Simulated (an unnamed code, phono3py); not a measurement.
# CaF2 (Fluorite, Fm-3m): solver, mesh and scattering choices in phono3py, part 4 of 5

Aim: with force constants in hand, see how mesh, solver, isotopes and boundaries change the conductivity of CaF2 (Fluorite).

Experimental results on record:
- thermal conductivity 9.76 W/m/K near room temperature (given in “Predicting the lattice thermal conductivity of solids by solving the Boltzmann transport equation: AFLOW - AAPL an automated, accurate and efficient framework”, 2017, arXiv:1611.05481)

The unnamed code and phono3py 4.10.0; DFT r2SCAN, scalar-relativistic, plane waves, PAW; PAW set soft_1 (the session's first sound run).

So far, κ at 300 K (W/m/K): step 3 (relaxation-time solution) 11.6; step 12 (boundary mean free path 1 micrometre) 11.1; step 13 (boundary mean free path 10 micrometre) 11.5; step 14 (q-mesh of the transport sums 15×15×15, solver LBTE) 11.7; step 15 (solver RTA with coherences (SMM19)) 12.1.

### Step 16. Gaussian smearing, third order supercell 3×3×3, supercell 6×6×6

Level of this step: DFT r2SCAN, scalar-relativistic, plane waves, PAW; PAW set soft_1; phono3py on the unnamed code's force constants (phono3py).

A Gaussian replaces the tetrahedron method for energy conservation; its width must match the mesh.

Contents of phono3py.yaml:

```yaml
phono3py:
  version: "4.10.0"
  frequency_unit_conversion_factor: 15.633302
  symmetry_tolerance: 1.00000e-05

physical_unit:
  atomic_mass: "AMU"
  length: "angstrom"

space_group:
  type: "Fm-3m"
  number: 225
  Hall_symbol: "-F 4 2 3"

primitive_matrix:
- [  1.000000000000000,  0.000000000000000,  0.000000000000000 ]
- [  0.000000000000000,  1.000000000000000,  0.000000000000000 ]
- [  0.000000000000000,  0.000000000000000,  1.000000000000000 ]

supercell_matrix:
- [   3,   0,   0 ]
- [   0,   3,   0 ]
- [   0,   0,   3 ]

# [primitive_cell block left out]
unit_cell:
  lattice:
  - [     0.000000000000000,     2.720237807300000,     2.720237807300000 ] # a
  - [     2.720237807300000,     0.000000000000000,     2.720237807300000 ] # b
  - [     2.720237807300000,     2.720237807300000,     0.000000000000000 ] # c
  points:
  - symbol: Ca # 1
    coordinates: [  0.000000000000000,  0.000000000000000,  0.000000000000000 ]
    mass: 40.078000
    reduced_to: 1
  - symbol: F # 2
    coordinates: [  0.250000000000000,  0.250000000000000,  0.250000000000000 ]
    mass: 18.998403
    reduced_to: 2
  - symbol: F # 3
    coordinates: [  0.750000000000000,  0.750000000000000,  0.750000000000000 ]
    mass: 18.998403
    reduced_to: 3

# [supercell block left out]
phonon_supercell_matrix:
- [   6,   0,   0 ]
- [   0,   6,   0 ]
- [   0,   0,   6 ]

# [phonon_primitive_cell block left out]
# [phonon_supercell block left out]
nac:
  born_effective_charge:
  - # 1 (Ca)
    - [  2.344239442536010,  0.000000000000000,  0.000000000000000 ]
    - [  0.000000000000000,  2.344239442536010,  0.000000000000000 ]
    - [  0.000000000000000,  0.000000000000000,  2.344239442536010 ]
  - # 2 (F)
    - [ -1.172119721268005,  0.000000000000000,  0.000000000000000 ]
    - [  0.000000000000000, -1.172119721268005,  0.000000000000000 ]
    - [  0.000000000000000,  0.000000000000000, -1.172119721268005 ]
  - # 3 (F)
    - [ -1.172119721268005,  0.000000000000000,  0.000000000000000 ]
    - [  0.000000000000000, -1.172119721268005,  0.000000000000000 ]
    - [  0.000000000000000,  0.000000000000000, -1.172119721268005 ]
  dielectric_constant:
    - [  2.190861167257625,  0.000000000000000,  0.000000000000000 ]
    - [  0.000000000000000,  2.190861167257625,  0.000000000000000 ]
    - [  0.000000000000000,  0.000000000000000,  2.190861167257626 ]
  unit_conversion_factor: 14.399645
```

The run is started by

```bash
$ phono3py phono3py.yaml --mesh 19 19 19 --br --isotope --sigma 0.05 --ts 100 300 600
```

The log of the run:

```text
[banner, memory and clock lines left out]
Rust backend (phonors) using rayon (8 threads).
Running in phono3py.load mode.
Spglib version 2.8.0
----------------------------- General settings -----------------------------
Run mode: conductivity-RTA
HDF5 data compression filter: gzip
Crystal structure was read from "phono3py.yaml".
Supercell (dim): [3 3 3]
Phonon supercell (dim-fc2): [6 6 6]
Primitive matrix:
  [1. 0. 0.]
  [0. 1. 0.]
  [0. 0. 1.]
Spacegroup: Fm-3m (225)
Use -v option to watch primitive cell, unit cell, and supercell structures.
NAC parameters were read from "phono3py.yaml".
fc3 was read from "fc3.hdf5".
fc2 was read from "fc2.hdf5".
----------------------------- Force constants ------------------------------
Max drift of fc3: -0.00000600 (xyz) -0.00000600 (xyz) -0.00000600 (xyz)
Max drift of fc2: -0.00002600 (zz) -0.00002600 (zz)
--------------------------- Calculation settings ---------------------------
Non-analytical term correction (NAC): True
NAC unit conversion factor:  14.39964
BZ integration: Smearing=0.05
Temperature:  100.0  300.0  600.0
Cutoff frequency: 0.01
Mesh sampling: [ 19 19 19 ]
Generating grid system ... [ 19 19 19 ]
fc3-r2q-transformation over three atoms: True
--------------------------- Phonon calculations ----------------------------
  PRB 50, 13035(R) (1994), PRB 55, 10355 (1997)
  G-cutoff distance: 1.21, Number of G-points: 307, Lambda: 0.19
Running harmonic phonon calculations...
-------------------- Lattice thermal conductivity (RTA) --------------------
Running heat capacity calculations...
Running velocity calculations...
Running isotope scattering calculations sigma=0.05...
======================= Grid point 0 (1/220) =======================
q-point: ( 0.00  0.00  0.00)
Boundary mean free path (millimeter): 1000.000
Mass variance parameters: 2.98e-04 0.00e+00 0.00e+00
Number of triplets: 220
Frequency     group velocity (x, y, z)     |gv|
  -0.010   (   0.000    0.000    0.000)    0.000
  -0.010   (   0.000    0.000    0.000)    0.000
  -0.010   (   0.000    0.000    0.000)    0.000
   7.873   (   0.000    0.000    0.000)    0.000
   7.873   (   0.000    0.000    0.000)    0.000
   7.873   (   0.000    0.000    0.000)    0.000
   9.834   (   0.000    0.000    0.000)    0.000
   9.834   (   0.000    0.000    0.000)    0.000
   9.834   (   0.000    0.000    0.000)    0.000
======================= Grid point 1 (2/220) =======================
q-point: ( 0.05  0.00  0.00)
Boundary mean free path (millimeter): 1000.000
Mass variance parameters: 2.98e-04 0.00e+00 0.00e+00
Number of triplets: 670
Frequency     group velocity (x, y, z)     |gv|
   0.675   ( -23.115   23.115   23.115)   40.037
   0.675   ( -23.115   23.115   23.115)   40.037
   1.090   ( -37.459   37.459   37.459)   64.881
   7.877   (  -0.266    0.266    0.266)    0.461
   7.877   (  -0.266    0.266    0.266)    0.461
   9.816   (   1.259   -1.259   -1.259)    2.181
   9.816   (   1.259   -1.259   -1.259)    2.181
[...]
[217 grid points left out]
======================= Grid point 1647 (220/220) =======================
q-point: (-0.26  0.47  0.21)
Boundary mean free path (millimeter): 1000.000
Mass variance parameters: 2.98e-04 0.00e+00 0.00e+00
Number of triplets: 1810
Frequency     group velocity (x, y, z)     |gv|
[...]
5.137   (  -8.952   -6.265    0.000)   10.927
   5.987   (   9.090    0.703   -0.000)    9.117
   7.687   (  -6.575   29.410   -0.000)   30.136
   7.883   (   1.026  -11.091    0.000)   11.138
   8.262   (   1.518   16.963   -0.000)   17.031
   8.552   (  -1.793  -33.168    0.000)   33.217
  10.634   (   2.132    2.598   -0.000)    3.361
  11.374   (   0.540   -2.044    0.000)    2.114
=================== End of collection of collisions ===================
----------- Thermal conductivity (W/m-k) for sigma=0.05 -----------
#  T(K)        xx         yy         zz         yz         xz         xy
  100.0      44.537     44.537     44.537     -0.000     -0.000      0.000
  300.0      11.655     11.655     11.655     -0.000     -0.000      0.000
  600.0       5.776      5.776      5.776     -0.000     -0.000      0.000

Thermal conductivity related properties and sigma 0.05
were written into "kappa-m191919-s0.05.hdf5".
Summary of calculation was written in "phono3py.yaml".
```

Wall time 1.8 min (8 threads of Arm Neoverse V2, shared host); peak memory 0.17 GiB; 10 min of CPU time.

Numbers from this step:

| Property | Result |
| --- | --- |
| κ at 300 K | 11.65 W/m/K |
| κ xx, yy, zz at 300 K | 11.65, 11.65, 11.65 W/m/K |

W/m/K. Kappa, by row:

```
T (K)     xx     yy     zz  yz  xz  xy
  100  44.54  44.54  44.54   0   0   0
  300  11.65  11.65  11.65   0   0   0
  600  5.776  5.776  5.776   0   0   0
```

With a width of 0.05 THz κ at 300 K is 11.7 W/(m K), +0.8 % from the tetrahedron value.

### Step 17. Gaussian smearing, third order supercell 3×3×3, supercell 6×6×6 (run 2)

A Gaussian replaces the tetrahedron method for energy conservation; its width must match the mesh.

phono3py.yaml is that of step 16.

The run is started by

```bash
$ phono3py phono3py.yaml --mesh 19 19 19 --br --isotope --sigma 1 --ts 100 300 600
```

The log of the run:

```text
[banner, memory and clock lines left out]
Rust backend (phonors) using rayon (8 threads).
Running in phono3py.load mode.
Spglib version 2.8.0
----------------------------- General settings -----------------------------
Run mode: conductivity-RTA
HDF5 data compression filter: gzip
Crystal structure was read from "phono3py.yaml".
Supercell (dim): [3 3 3]
Phonon supercell (dim-fc2): [6 6 6]
Primitive matrix:
  [1. 0. 0.]
  [0. 1. 0.]
  [0. 0. 1.]
Spacegroup: Fm-3m (225)
Use -v option to watch primitive cell, unit cell, and supercell structures.
[...]
10.634   (   2.132    2.598   -0.000)    3.361
  11.374   (   0.540   -2.044    0.000)    2.114
=================== End of collection of collisions ===================
----------- Thermal conductivity (W/m-k) for sigma=1.0 -----------
#  T(K)        xx         yy         zz         yz         xz         xy
  100.0      42.711     42.711     42.711     -0.000     -0.000      0.000
  300.0      10.893     10.893     10.893     -0.000     -0.000      0.000
  600.0       5.370      5.370      5.370     -0.000     -0.000      0.000

Thermal conductivity related properties and sigma 1.0
were written into "kappa-m191919-s1.hdf5".
Summary of calculation was written in "phono3py.yaml".
```

Wall time 1.8 min (8 threads); peak memory 0.17 GiB; 10 min of CPU time.

Numbers from this step:

* κ at 300 K: 10.89 W/m/K
* κ xx, yy, zz at 300 K: 10.89, 10.89, 10.89 W/m/K

W/m/K. Kappa, by row:

| T (K) | xx | yy | zz | yz | xz | xy |
| --- | --- | --- | --- | --- | --- | --- |
| 100 | 42.71 | 42.71 | 42.71 | 0 | 0 | 0 |
| 300 | 10.89 | 10.89 | 10.89 | 0 | 0 | 0 |
| 600 | 5.37 | 5.37 | 5.37 | 0 | 0 | 0 |

With a width of 1 THz κ at 300 K is 10.9 W/(m K), -5.8 % from the tetrahedron value; a width this large blurs energy conservation.

For the κ at 300 K, step 16 gave 11.7 W/m/K; this run, with sigma 1 THz, gives 10.9 W/m/K (-7 %).

### Step 18. Two-phonon phase space, third order supercell 3×3×3, supercell 6×6×6

The two-phonon density of states counts the channels open to a mode, without matrix elements.

phono3py.yaml is that of step 17.

The run is started by

```bash
$ phono3py phono3py.yaml --mesh 23 23 23 --jdos --gp 0 --num-freq-points 80
```

The log of the run:

```text
[banner, memory and clock lines left out]
Rust backend (phonors) using rayon (8 threads).
Running in phono3py.load mode.
Spglib version 2.8.0
----------------------------- General settings -----------------------------
Run mode: jdos
HDF5 data compression filter: gzip
Crystal structure was read from "phono3py.yaml".
Supercell (dim): [3 3 3]
Phonon supercell (dim-fc2): [6 6 6]
Primitive matrix:
  [1. 0. 0.]
  [0. 1. 0.]
  [0. 0. 1.]
Spacegroup: Fm-3m (225)
Use -v option to watch primitive cell, unit cell, and supercell structures.
NAC parameters were read from "phono3py.yaml".
fc3 was read from "fc3.hdf5".
fc2 was read from "fc2.hdf5".
----------------------------- Force constants ------------------------------
Max drift of fc3: -0.00000600 (xyz) -0.00000600 (xyz) -0.00000600 (xyz)
Max drift of fc2: -0.00002600 (zz) -0.00002600 (zz)
--------------------------- Calculation settings ---------------------------
Non-analytical term correction (NAC): True
NAC unit conversion factor:  14.39964
BZ integration: Tetrahedron-method
Cutoff frequency: 0.01
Number of frequency sampling points: 80
Mesh sampling: [ 23 23 23 ]
Generating grid system ... [ 23 23 23 ]
  PRB 50, 13035(R) (1994), PRB 55, 10355 (1997)
  G-cutoff distance: 1.21, Number of G-points: 307, Lambda: 0.19
--------------------------------- Joint DOS ---------------------------------
Running harmonic phonon calculations...
======================= Grid point 0 (1/1) =======================
q-point: ( 0.00  0.00  0.00)
Number of triplets: 364
Frequency
  -0.010
  -0.010
  -0.010
   7.873
   7.873
   7.873
   9.834
   9.834
   9.834
Tetrahedron method is used.
Calculations at 80 frequency points are divided into 8 batches.
1/8: [ 1  2  3  4  5  6  7  8  9 10]
2/8: [11 12 13 14 15 16 17 18 19 20]
3/8: [21 22 23 24 25 26 27 28 29 30]
4/8: [31 32 33 34 35 36 37 38 39 40]
5/8: [41 42 43 44 45 46 47 48 49 50]
6/8: [51 52 53 54 55 56 57 58 59 60]
7/8: [61 62 63 64 65 66 67 68 69 70]
8/8: [71 72 73 74 75 76 77 78 79 80]
JDOS is written into "jdos-m232323-g0.dat".
```

Wall time 5.1 s (8 threads); peak memory 0.19 GiB.

Table of joint density of states at Gamma by frequency; read off at these points:

| frequency (THz) | absorption class (1/THz) | decay class (1/THz) |
| --- | --- | --- |
| 0.0 | 0 | 0 |
| 0.4 | 18.0 | 5.5e-4 |
| 0.7 | 12.8 | 0.00221 |
| 1.4 | 12.1 | 0.0127 |
| 1.8 | 13.8 | 0.0214 |
| 2.2 | 13.4 | 0.0329 |
| 3.3 | 11.9 | 0.0752 |
| 4.0 | 9.75 | 0.115 |
| 4.7 | 7.64 | 0.164 |
| 5.4 | 7.42 | 0.227 |
| 6.2 | 4.63 | 0.305 |
| 6.9 | 2.53 | 0.405 |
| 7.6 | 1.30 | 0.537 |
| 8.3 | 0.834 | 0.751 |
| 9.4 | 0.409 | 1.53 |
| 10.1 | 0.305 | 3.27 |
| 10.9 | 0.224 | 4.35 |
| 11.6 | 0.155 | 6.24 |
| 12.3 | 0.0930 | 6.58 |
| 13.0 | 0.0443 | 6.50 |
| 13.8 | 0 | 7.28 |
| 14.8 | 0 | 7.26 |
| 15.6 | 0 | 9.14 |
| 16.3 | 0 | 11.0 |
| 17.0 | 0 | 9.27 |
| 17.7 | 0 | 6.46 |
| 18.5 | 0 | 5.63 |
| 19.2 | 0 | 5.26 |
| 20.3 | 0 | 3.95 |
| 21.0 | 0 | 2.23 |
| 21.7 | 0 | 2.34 |
| 22.4 | 0 | 1.36 |
| 23.2 | 0 | 1.03 |
| 23.9 | 0 | 0.504 |
| 24.6 | 0 | 0.147 |
| 25.4 | 0 | 0.117 |
| 26.4 | 0 | 0.0855 |
| 27.2 | 0 | 0.0659 |
| 27.9 | 0 | 0.0425 |
| 28.6 | 0 | 0 |

The joint density of states at Gamma (absorption class) has its highest peak at 0.36 THz.

### Step 19. Without the dipole term, third order supercell 3×3×3, supercell 6×6×6

Dropping the dipole term tests how much its part of the interpolation matters for κ.

phono3py.yaml is that of step 18.

The run is started by

```bash
$ phono3py phono3py.yaml --mesh 19 19 19 --br --isotope --nonac --ts 100 300 600
```

The log of the run:

```text
Rust backend (phonors) using rayon (8 threads).
Running in phono3py.load mode.
Spglib version 2.8.0
----------------------------- General settings -----------------------------
Run mode: conductivity-RTA
HDF5 data compression filter: gzip
Crystal structure was read from "phono3py.yaml".
Supercell (dim): [3 3 3]
Phonon supercell (dim-fc2): [6 6 6]
Primitive matrix:
  [1. 0. 0.]
  [0. 1. 0.]
  [0. 0. 1.]
Spacegroup: Fm-3m (225)
Use -v option to watch primitive cell, unit cell, and supercell structures.
fc3 was read from "fc3.hdf5".
fc2 was read from "fc2.hdf5".
----------------------------- Force constants ------------------------------
Max drift of fc3: -0.00000600 (xyz) -0.00000600 (xyz) -0.00000600 (xyz)
Max drift of fc2: -0.00002600 (zz) -0.00002600 (zz)
--------------------------- Calculation settings ---------------------------
BZ integration: Tetrahedron-method
Temperature:  100.0  300.0  600.0
Cutoff frequency: 0.01
Mesh sampling: [ 19 19 19 ]
Generating grid system ... [ 19 19 19 ]
fc3-r2q-transformation over three atoms: True
--------------------------- Phonon calculations ----------------------------
Running harmonic phonon calculations...
-------------------- Lattice thermal conductivity (RTA) --------------------
Running heat capacity calculations...
Running velocity calculations...
Running isotope scattering calculations with tetrahedron method...
======================= Grid point 0 (1/220) =======================
q-point: ( 0.00  0.00  0.00)
Boundary mean free path (millimeter): 1000.000
Mass variance parameters: 2.98e-04 0.00e+00 0.00e+00
Number of triplets: 220
Frequency     group velocity (x, y, z)     |gv|
  -0.010   (   0.000    0.000    0.000)    0.000
  -0.010   (   0.000    0.000    0.000)    0.000
  -0.010   (   0.000    0.000    0.000)    0.000
   7.873   (   0.000    0.000    0.000)    0.000
   7.873   (   0.000    0.000    0.000)    0.000
   7.873   (   0.000    0.000    0.000)    0.000
   9.834   (   0.000    0.000    0.000)    0.000
   9.834   (   0.000    0.000    0.000)    0.000
   9.834   (   0.000    0.000    0.000)    0.000
======================= Grid point 1 (2/220) =======================
q-point: ( 0.05  0.00  0.00)
Boundary mean free path (millimeter): 1000.000
Mass variance parameters: 2.98e-04 0.00e+00 0.00e+00
Number of triplets: 670
Frequency     group velocity (x, y, z)     |gv|
   0.681   ( -23.232   23.232   23.232)   40.239
   0.681   ( -23.232   23.232   23.232)   40.239
   1.087   ( -37.379   37.379   37.379)   64.743
   7.897   (  -1.379    1.379    1.379)    2.388
   7.897   (  -1.379    1.379    1.379)    2.388
   9.173   ( -74.074   74.074   74.074)  128.300
   9.817   (   1.215   -1.215   -1.215)    2.105
[...]
[217 grid points left out]
======================= Grid point 1647 (220/220) =======================
q-point: (-0.26  0.47  0.21)
Boundary mean free path (millimeter): 1000.000
Mass variance parameters: 2.98e-04 0.00e+00 0.00e+00
Number of triplets: 1810
Frequency     group velocity (x, y, z)     |gv|
[...]
5.153   (  -8.918   -6.002    0.000)   10.749
   6.020   (   8.800    1.151   -0.000)    8.875
   7.647   (  -6.773   30.174   -0.000)   30.925
   7.857   (   1.245  -14.980    0.000)   15.031
   8.283   (   1.557   20.091   -0.000)   20.151
   8.576   (  -0.987  -32.809    0.000)   32.823
  10.617   (   2.026    2.611   -0.000)    3.305
  11.349   (   0.454   -2.422    0.000)    2.464
=================== End of collection of collisions ===================
----------- Thermal conductivity (W/m-k) with tetrahedron method -----------
#  T(K)        xx         yy         zz         yz         xz         xy
  100.0      43.894     43.894     43.894     -0.000     -0.000      0.000
  300.0      11.742     11.742     11.742     -0.000     -0.000      0.000
  600.0       5.844      5.844      5.844     -0.000     -0.000      0.000

Thermal conductivity related properties were written into
"kappa-m191919.hdf5".
Summary of calculation was written in "phono3py.yaml".
```

It took 1.9 min on 8 threads; peak memory 0.17 GiB.

This step gave:

```
κ at 300 K            : 11.74 W/m/K
κ xx, yy, zz at 300 K : 11.74, 11.74, 11.74 W/m/K
```

W/m/K. Kappa, by row:

```
T (K)     xx     yy     zz  yz  xz  xy
  100  43.89  43.89  43.89   0   0   0
  300  11.74  11.74  11.74   0   0   0
  600  5.844  5.844  5.844   0   0   0
```

κ at 300 K goes from 11.6 to 11.7 W/(m K). Only the interpolation between the solved wavevectors changes, and the fewer these are, the more it matters.

(Part 4 of 5 ends here.)

[Logs are printed without paths, hosts, clocks, repeated set-up lines and the standing remarks that a program may print on its own settings, such as how far it seeks lower states.]

[Hosts, paths, dates, database ids (printed as entryN), source tags and the programs' standing remarks are cut or masked in the printed files.]

[A step with changed settings may run another functional than the one named; its input shows which.]
